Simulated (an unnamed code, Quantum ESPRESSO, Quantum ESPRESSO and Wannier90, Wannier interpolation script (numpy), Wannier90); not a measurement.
# FeCo: intrinsic Hall effects

Aim: the intrinsic anomalous Hall and Nernst conductivities of FeCo, and how far they are converged.

Calculated with Quantum ESPRESSO and Wannier90; PBE, plane waves, spinors with spin–orbit coupling; Wannier interpolation.

Report form: the programs' logs are mostly left out.

### Step 1. Starting point

The structure is cubic, space group Pm-3m (No. 221). The conventional cell has a = 2.857 Å, b = 2.857 Å, c = 2.857 Å, α = 90.00°, β = 90.00°, γ = 90.00°. Nearest to Fe lie 8 Co at 2.47 Å. Nearest to Co lie 8 Fe at 2.47 Å. Farther neighbours are not listed.

The cell is taken from the Crystallography Open Database. 

### Step 2. SCF on spinors

Without spin–orbit coupling the anomalous Hall conductivity of a collinear magnet vanishes, so the run uses two-component states. It also sets the energy scale for the windows of the Wannier step. With the coupling on, the direction of the moments lowers the symmetry and decides which components may be finite.

Starting order: parallel moments, majority spin along (0.71, 0.71, 0.00).

scf.in

```
&control
  calculation = 'scf', prefix = 'w', outdir = './tmp', pseudo_dir = './pseudo'
/
&system
  ibrav = 0, nat = 2, ntyp = 2
  ecutwfc = 82
  occupations = 'smearing', smearing = 'fd', degauss = 0.003675
  nbnd = 55
  noncolin = .true., lspinorb = .true.
  starting_magnetization(1) = 0.263, angle1(1) = 90.0000, angle2(1) = 45.0000
  starting_magnetization(2) = 0.159, angle1(2) = 90.0000, angle2(2) = 45.0000
/
&electrons
  conv_thr = 1e-09, mixing_beta = 0.4, mixing_mode = 'plain', electron_maxstep = 100
/
CELL_PARAMETERS angstrom
 2.85700000 0.00000000 0.00000000
 0.00000000 2.85700000 0.00000000
 0.00000000 0.00000000 2.85700000
ATOMIC_SPECIES
 Fe 1.0 Fe.upf
 Co 1.0 Co.upf
ATOMIC_POSITIONS crystal
 Fe 0.50000000 0.50000000 0.50000000
 Co 0.00000000 0.00000000 0.00000000
K_POINTS automatic
 7 7 7 0 0 0
```

Launch:

```
OMP_NUM_THREADS=1 mpirun -n 4 pw.x -nk 4 -in scf.in > scf.out
```

Elapsed: 93 s, on 4 MPI ranks of Arm Neoverse N1, shared host; 6.2 min of CPU time.

This step gave:

```yaml
fermi_energy: 18.41 eV
magnetization: 3.22, 3.22, 0 μB
absolute_magnetization: 4.89 μB
```

Spin moment in the sphere by atom:

| atom | x (μB) | y (μB) | z (μB) | size |
| --- | --- | --- | --- | --- |
| Fe1 | 2.03 | 2.03 | 0.00 | 2.87 |
| Co2 | 1.29 | 1.29 | 0.00 | 1.82 |

The run ends ferromagnetic, in the typed pattern.

### Step 3. States along a path

A path that lies mostly off the mesh serves as the test of the interpolation.

bands.in

```
&control
  calculation = 'bands', prefix = 'w', outdir = './tmp', pseudo_dir = './pseudo', verbosity = 'low'
/
&system
  ibrav = 0, nat = 2, ntyp = 2
  ecutwfc = 82
  occupations = 'smearing', smearing = 'fd', degauss = 0.003675
  nbnd = 55
  noncolin = .true., lspinorb = .true.
  starting_magnetization(1) = 0.263, angle1(1) = 90.0000, angle2(1) = 45.0000
  starting_magnetization(2) = 0.159, angle1(2) = 90.0000, angle2(2) = 45.0000
/
&electrons
  conv_thr = 1e-09, mixing_beta = 0.4, mixing_mode = 'plain', electron_maxstep = 100, diago_full_acc = .true.
/
CELL_PARAMETERS angstrom
 2.85700000 0.00000000 0.00000000
 0.00000000 2.85700000 0.00000000
 0.00000000 0.00000000 2.85700000
ATOMIC_SPECIES
 Fe 1.0 Fe.upf
 Co 1.0 Co.upf
ATOMIC_POSITIONS crystal
 Fe 0.50000000 0.50000000 0.50000000
 Co 0.00000000 0.00000000 0.00000000
K_POINTS crystal_b
6
 0.00000000 0.00000000 0.00000000 10
 0.00000000 0.50000000 0.00000000 10
 0.50000000 0.50000000 0.00000000 10
 0.00000000 0.00000000 0.00000000 10
 0.50000000 0.50000000 0.50000000 10
 0.00000000 0.50000000 0.00000000 10
```

Launch:

```
OMP_NUM_THREADS=1 mpirun -n 4 pw.x -nk 4 -in bands.in > bands.out
```

It took 42 s on 4 MPI ranks.

### Step 4. States on the Wannier mesh

This interface needs every point of a uniform mesh, without symmetry, and many empty states for the outer window.

nscf.in

```
&control
  calculation = 'nscf', prefix = 'w', outdir = './tmp', pseudo_dir = './pseudo', verbosity = 'low'
/
&system
  ibrav = 0, nat = 2, ntyp = 2
  ecutwfc = 82
  occupations = 'smearing', smearing = 'fd', degauss = 0.003675
  nbnd = 90
  noncolin = .true., lspinorb = .true.
  starting_magnetization(1) = 0.263, angle1(1) = 90.0000, angle2(1) = 45.0000
  starting_magnetization(2) = 0.159, angle1(2) = 90.0000, angle2(2) = 45.0000
  nosym = .true., noinv = .true.
/
&electrons
  conv_thr = 1e-09, mixing_beta = 0.4, mixing_mode = 'plain', electron_maxstep = 100, diago_full_acc = .true.
/
CELL_PARAMETERS angstrom
 2.85700000 0.00000000 0.00000000
 0.00000000 2.85700000 0.00000000
 0.00000000 0.00000000 2.85700000
ATOMIC_SPECIES
 Fe 1.0 Fe.upf
 Co 1.0 Co.upf
ATOMIC_POSITIONS crystal
 Fe 0.50000000 0.50000000 0.50000000
 Co 0.00000000 0.00000000 0.00000000
K_POINTS crystal
125
 0.0000000000 0.0000000000 0.0000000000 0.00800000
 0.0000000000 0.0000000000 0.2000000000 0.00800000
 0.0000000000 0.0000000000 0.4000000000 0.00800000
 ... (the rest of the uniform mesh)
```

Launch:

```
OMP_NUM_THREADS=1 mpirun -n 4 pw.x -nk 4 -in nscf.in > nscf.out
```

Elapsed: 3.4 min, on 4 MPI ranks.

### Step 5. The interface to Wannier90

Overlaps between neighbouring points give spreads and the position operator; the spin matrices serve the spin current.

pw2wan.in

```
&inputpp
  outdir = './tmp', prefix = 'w', seedname = 'w'
  write_mmn = .true., write_amn = .true., write_spn = .true., spn_formatted = .true.
/
```

Launch:

```
OMP_NUM_THREADS=1 mpirun -n 4 pw2wannier90.x -in pw2wan.in > pw2wannier90.out
```

Elapsed: 55 s, on 4 MPI ranks; 3.6 min of CPU time.

### Step 6. Wannier90

The subspace is chosen for smoothness across the zone with the frozen states kept; with no localisation steps the functions are the projections of the trial orbitals on that subspace.

w.win

```
num_wann = 36
num_bands = 74
exclude_bands = 1-16
dis_win_max = 68.37
dis_froz_max = 21.41
dis_num_iter = 100
dis_conv_tol = 1e-7
dis_mix_ratio = 0.8
num_iter = 0
conv_tol = 1e-6
conv_window = 4
num_print_cycles = 50
guiding_centres = true
spinors = true
spn_formatted = true
write_u_matrices = true
begin projections
f=0.500000,0.500000,0.500000:s;p;d
f=0.000000,0.000000,0.000000:s;p;d
end projections
begin unit_cell_cart
ang
 2.85700000 0.00000000 0.00000000
 0.00000000 2.85700000 0.00000000
 0.00000000 0.00000000 2.85700000
end unit_cell_cart
begin atoms_frac
Fe 0.50000000 0.50000000 0.50000000
Co 0.00000000 0.00000000 0.00000000
end atoms_frac
mp_grid = 5 5 5
begin kpoints
 0.0000000000 0.0000000000 0.0000000000
 0.0000000000 0.0000000000 0.2000000000
 0.0000000000 0.0000000000 0.4000000000
 ... (the rest of the uniform mesh)
end kpoints
```

Launch:

```
OMP_NUM_THREADS=1 mpirun -n 4 wannier90.x w > wannier90.out
```

Read from the output:

* gauge-invariant spread: 19.67 Å²
* diagonal spread: 3.48e-6 Å²
* off-diagonal spread: 16.38 Å²
* total spread: 36.05 Å²

### Step 7. Check of the interpolation

Before any sum the model is held against the path.

w.win

```
(the same file with)
geninterp = true
```

Launch:

```
OMP_NUM_THREADS=1 postw90.x w > geninterp.out
```

Wall time 1.9 s (1 MPI rank).

Wannier model against the run's bands. The electronic bands at the labelled points (eV, zero at the Fermi level; # counts the bands kept):

| point | #14 | #15 | #16 | #17 | #18 | #19 | #20 | #21 |
| --- | --- | --- | --- | --- | --- | --- | --- | --- |
| Γ | -1.12 | -1.11 | -1.06 | -1.02 | 0.82 | 0.82 | 1.51 | 1.55 |
| halfway | -1.39 | -1.22 | -1.17 | -0.84 | 0.19 | 0.56 | 0.61 | 1.03 |
| X | -1.20 | -1.12 | -1.11 | -0.98 | -0.86 | -0.37 | -0.29 | -0.25 |
| halfway | -1.61 | -1.29 | -1.27 | -0.66 | -0.53 | 0.21 | 0.24 | 1.14 |
| M | -0.83 | -0.33 | -0.33 | -0.31 | -0.31 | 0.50 | 0.56 | 0.83 |
| halfway | -1.73 | -1.46 | -0.99 | -0.92 | 0.05 | 0.39 | 0.51 | 0.90 |
| Γ | -1.12 | -1.11 | -1.06 | -1.02 | 0.82 | 0.82 | 1.51 | 1.55 |
| halfway | -1.96 | -1.67 | -1.66 | -1.04 | 0.73 | 0.76 | 0.93 | 0.94 |
| R | -2.00 | -1.97 | -1.97 | 0.61 | 0.61 | 1.58 | 1.58 | 8.59 |
| halfway | -1.85 | -1.80 | -1.75 | 0.45 | 0.67 | 0.70 | 1.04 | 1.11 |
| X | -1.20 | -1.12 | -1.11 | -0.98 | -0.86 | -0.37 | -0.29 | -0.25 |

The same for DFT:

| point | #14 | #15 | #16 | #17 | #18 | #19 | #20 | #21 |
| --- | --- | --- | --- | --- | --- | --- | --- | --- |
| Γ | -1.12 | -1.11 | -1.06 | -1.02 | 0.82 | 0.82 | 1.51 | 1.55 |
| X | -1.20 | -1.12 | -1.11 | -1.00 | -0.87 | -0.38 | -0.28 | -0.25 |
| M | -0.83 | -0.31 | -0.31 | -0.29 | -0.29 | 0.51 | 0.57 | 0.83 |
| Γ | -1.12 | -1.11 | -1.06 | -1.02 | 0.82 | 0.82 | 1.51 | 1.55 |
| R | -2.01 | -1.98 | -1.97 | 0.61 | 0.61 | 1.58 | 1.58 | 7.38 |
| X | -1.20 | -1.12 | -1.11 | -1.00 | -0.87 | -0.38 | -0.28 | -0.25 |

Numbers from this step:

```yaml
miss_along_the_path_near_the_fermi_energy_r_m_s: 0.0084 eV
miss_along_the_path_near_the_fermi_energy_largest: 0.085 eV
```

### Step 8. Hall conductivity by postw90

postw90 sums the same curvature point by point at zero temperature, here on a coarse mesh as a check of size and sign.

w.win

```
(the same file with)
berry = true
berry_task = ahc
berry_kmesh = 20 20 20
berry_curv_adpt_kmesh = 5
berry_curv_adpt_kmesh_thresh = 100
fermi_energy_min = 17.4145
fermi_energy_max = 19.4145
fermi_energy_step = 0.1
```

Launch:

```
OMP_NUM_THREADS=1 mpirun -n 4 postw90.x w > ahc.out
```

T = 0 K, mesh [20, 20, 20]. Table of anomalous Hall conductivity, yz = zx by shift of the Fermi energy, zero at the Fermi energy typed for the model:

| shift of the Fermi energy (eV) | anomalous Hall conductivity, yz = zx (S/cm) |
| --- | --- |
| -1.000 | -236 |
| -0.900 | -128 |
| -0.800 | -150 |
| -0.700 | -106 |
| -0.600 | -24.8 |
| -0.500 | -75.3 |
| -0.400 | -36 |
| -0.300 | -47.5 |
| -0.200 | -73.1 |
| -0.100 | -99.8 |
| 0.000 | -196 |
| 0.100 | -58.8 |
| 0.200 | 48.3 |
| 0.300 | -105 |
| 0.400 | -307 |
| 0.500 | -3023 |
| 0.600 | -166 |
| 0.700 | 256 |
| 0.800 | 86.7 |
| 0.900 | 393 |
| 1.000 | -224 |

The scan is centred on the Fermi energy typed for the model. At zero temperature and on this coarse mesh it is a rough check: at zero shift it gives (-196, -196, 0) S/cm, and the dense sum at 300 K, made further on, gives (-156, -156, 0).

### Step 9. Sums over the zone

Now the model is summed over the zone. Several meshes show the convergence; the finer ones use the symmetry of the state to skip equivalent points.

A script takes Wannier90's subspace and gauge as they are, with no iterations of its own, and reads the exact spin matrices. Pairs of states closer than 0.02 eV are damped in the spin and orbital sums (the key broadening serves the optics alone). Meshes are rounded to multiples of the Wannier mesh, and the results are averaged over the point group, which imposes its zeros and equalities. The key l_leaves_out drops the listed p shells from the orbital operator. Vectors are given as (σ_yz, σ_zx, σ_xy). The axis is that of the majority spin, which the programs print as a positive magnetization (up less down electrons); the magnetic moment of electrons points against their spin, so papers that count along it give the other sign.

berry.in

```
seed = w
model = wannier90
reduce_mesh = true
fermi_energy = 18.41455
temperature = 300
threads = 4
electrons = 17
moments = 2.031 2.031 0.000  1.288 1.288 0.000
meshes = 25 25 25  50 50 50  75 75 75
outer_window = 9.12 68.37
frozen_window = 9.12 21.41
l_leaves_out = 2 5  # p shells of the metals
broadening = 0.05
plane = -0.0 -0.5 -0.5  0 1 0  0 0 1
plane_points = 61
node_window = 0.2
node_mesh = 14
```

Launch:

```
python berry.py berry.in
```

It took 3.6 min on 4 threads; peak memory 0.6 GiB; 13 min of CPU time.

The model follows the run's bands within 1.5 eV of the Fermi energy to 8.4 meV r.m.s. and 85 meV at worst, inside the 50 and 400 meV that were set as limits.

On the meshes from coarse to fine the Hall conductivity along the spin axis at 300 K reads -239, -249 and -220 S/cm. The last step changes it by about 13 %, so the sum is not converged.

T = 300 K, mesh [75, 75, 75]. Table of anomalous Hall conductivity, yz = zx by shift of the Fermi energy, zero at the neutral filling:

| shift of the Fermi energy (eV) | anomalous Hall conductivity, yz = zx (S/cm) |
| --- | --- |
| -1.50 | 596 |
| -1.35 | -112 |
| -1.20 | -451 |
| -1.05 | -430 |
| -0.95 | -235 |
| -0.80 | -123 |
| -0.65 | -127 |
| -0.50 | -93.9 |
| -0.35 | -81.4 |
| -0.20 | -106 |
| -0.05 | -158 |
| 0.00 | -156 |
| 0.05 | -138 |
| 0.20 | 36.3 |
| 0.35 | -327 |
| 0.50 | -592 |
| 0.65 | -157 |
| 0.80 | 80.1 |
| 0.95 | 107 |
| 1.05 | 44 |
| 1.20 | -94 |
| 1.35 | -13.5 |
| 1.50 | -125 |

Sign(Ω) log10(1 + |Ω|/Å²), Ω along x of the filled states over k along [0.0, 1.0, 0.0] and k along [0.0, 0.0, 1.0].

Ten even steps from '_' (-0.33) to '@' (0.28), each cell a mean:
```
@@%%##****++++++==__====================__==++++++****##%%@@
####********++**++--**++----====----++**--++**++********####
********++++++++==--++++==--====--==++++--==++++++++********
++****++++++++++++==**##**++++++++**##**==++++++++++++****++
++**++++++++++++++++++****++++++++****++++++++++++++++++**++
++**++++++++++++++++++++++++++++++++++++++++++++++++++++**++
..------==++++++++++++++++++++++++++++++++++++++++==------..
--++====++++++++++++++++++++++++++++++++++++++++++++====++--
====++++****++++++++++++++++++++++++++++++++++++****++++====
====__==**++++++++++++++++++++++++++++++++++++++++**==__====
====::==++++++++++++++++++++++++++++++++++++++++++++==::====
====::==++++++++++++++++++++++++++++++++++++++++++++==::====
====__==**++++++++++++++++++++++++++++++++++++++++**==__====
====++++****++++++++++++++++++++++++++++++++++++****++++====
--++====++++++++++++++++++++++++++++++++++++++++++++====++--
..------==++++++++++++++++++++++++++++++++++++++++==------..
++**++++++++++++++++++++++++++++++++++++++++++++++++++++**++
++**++++++++++++++++++****++++++++****++++++++++++++++++**++
++****++++++++++++==**##**++++++++**##**==++++++++++++****++
********++++++++==--++++==--====--==++++--==++++++++********
####********++**++--**++----====----++**--++**++********####
@@%%##****++++++==__====================__==++++++****##%%@@
```
Columns: k along [0.0, 1.0, 0.0] from -0.5 to 0.5; rows upwards: k along [0.0, 0.0, 1.0] from -0.5 to 0.5.

Touching points found near the Fermi energy:

| k1 | k2 | k3 | lower band of the model | E - EF (eV) | Chern number (0: line or unresolved) |
| --- | --- | --- | --- | --- | --- |
| -4.00e-4 | 4.00e-4 | 0.393 | 19 | -0.08 | 0 |
| 0.0033 | -0.0033 | -0.3861 | 19 | -0.055 | 0 |
| 0.0722 | -0.0722 | -0.2721 | 18 | 0.188 | 0 |
| -0.0722 | 0.0722 | -0.2721 | 18 | 0.188 | 0 |
| -0.0108 | 0.4426 | 0 | 20 | -0.181 | 1 |
| 0.4426 | -0.0108 | 0 | 20 | -0.181 | 1 |
| -0.0035 | 0.0035 | 0.3856 | 19 | -0.053 | 0 |

Lorentzian half width 0.05 eV; sound only where both levels lie in the frozen window. The interband conductivity by photon energy:

| photon energy (eV) | Re xx = Re yy (S/cm) | Re zz (S/cm) | Re yz = Re zx (S/cm) | Im yz = Im zx (S/cm) |
| --- | --- | --- | --- | --- |
| 0.000 | 2377 | 2126 | -130 | 0 |
| 0.500 | 951 | 918 | -68 | -16 |
| 1.000 | 5221 | 5201 | -308 | 72 |
| 1.500 | 4546 | 4555 | -245 | -62 |
| 2.000 | 6815 | 6819 | -207 | -239 |
| 2.500 | 10508 | 10520 | 122 | -269 |
| 3.000 | 7768 | 7780 | 58 | -128 |
| 3.500 | 5941 | 5935 | 77 | -89 |
| 4.000 | 3783 | 3781 | 64 | -56 |
| 4.500 | 2979 | 2981 | 46 | -55 |
| 5.000 | 2528 | 2527 | 52 | -40 |
| 5.500 | 2751 | 2747 | 63 | -38 |
| 6.000 | 2570 | 2568 | 83 | -17 |

### Step 10. Spin Hall conductivity by postw90

postw90 gives one component by its own formula, as a check of size and sign.

w.win

```
(the same file with)
berry = true
berry_task = shc
shc_method = qiao
berry_kmesh = 25 25 25
shc_alpha = 1
shc_beta = 2
shc_gamma = 3
kubo_adpt_smr = false
kubo_smr_fixed_en_width = 0.02
fermi_energy_min = 17.4145
fermi_energy_max = 19.4145
fermi_energy_step = 0.1
```

Launch:

```
OMP_NUM_THREADS=1 mpirun -n 4 postw90.x w > shc.out
```

The component asked for, z:xy, has its spin off the axis of the moments.

T = 0 K, mesh [25, 25, 25]. Spin Hall conductivity, z:xy against shift of the Fermi energy, zero at the Fermi energy typed for the model:

| shift of the Fermi energy (eV) | spin Hall conductivity, z:xy ((hbar/e) S/cm) |
| --- | --- |
| -1.000 | 939 |
| -0.900 | 736 |
| -0.800 | 211 |
| -0.700 | 72.2 |
| -0.600 | 75.9 |
| -0.500 | 88.5 |
| -0.400 | 77.4 |
| -0.300 | 78.1 |
| -0.200 | 520 |
| -0.100 | 772 |
| 0.000 | 436 |
| 0.100 | 407 |
| 0.200 | 190 |
| 0.300 | 163 |
| 0.400 | 187 |
| 0.500 | 1639 |
| 0.600 | 586 |
| 0.700 | 2729 |
| 0.800 | 3598 |
| 0.900 | 805 |
| 1.000 | 462 |

The scan is centred on the Fermi energy typed for the model. At zero temperature and on this coarse mesh it is a rough check: at zero shift it gives 436, and the dense sum at 300 K gave 537 for this component.

### Step 11. Results

```json
{
  "state": "ferromagnetic",
  "anomalous Hall conductivity at 300 K (yz, zx, xy)": "-156, -156, 0 S/cm",
  "anomalous Nernst conductivity at 300 K": "-0.16, -0.16, 0 A/(m K), in doubt",
  "Wannier functions": "36, miss along the path 8.4 meV r.m.s. near the Fermi energy"
}
```

At 300 K the intrinsic Hall conductivity along the spin axis is -220 S/cm (in doubt, see below). In doubt: the Hall value (not converged in the mesh) and the Nernst value (not converged in the mesh). A shift of the Fermi energy by ±0.1 eV moves the largest component between -158 and -117 S/cm. The curvature on the map reaches about 9.5 Å². The search found 2 touching points with a Chern number within 0.2 eV of the Fermi energy; their charges sum to +2, so the list is not whole. No headline spin Hall value is taken, since the listed components don't have their spin along these moments. Only the intrinsic part is computed; wherever there are carriers, scattering adds side-jump and skew parts of either sign. The typed magnetic state was kept; it was not shown to be the lowest, and a real sample may order otherwise.

[Logs and program files are shortened in this print: banners, set-up blocks, solver, clock and traceback lines can be left out without a mark of their own.]

[Logs are printed without paths, hosts, clocks, repeated set-up lines and the standing remarks that a program may print on its own settings, such as how far it seeks lower states.]

[Hosts, paths, dates, database ids (printed as entryN), source tags and the programs' standing remarks are cut or masked in the printed files.]

[Where a cell is said to come from a database of computed structures, the database is the Materials Project.]

[Lattice constants of own cells that a recipe calls measured were typed without a cited source.]

[This study's Quantum ESPRESSO runs used version 7.5.]
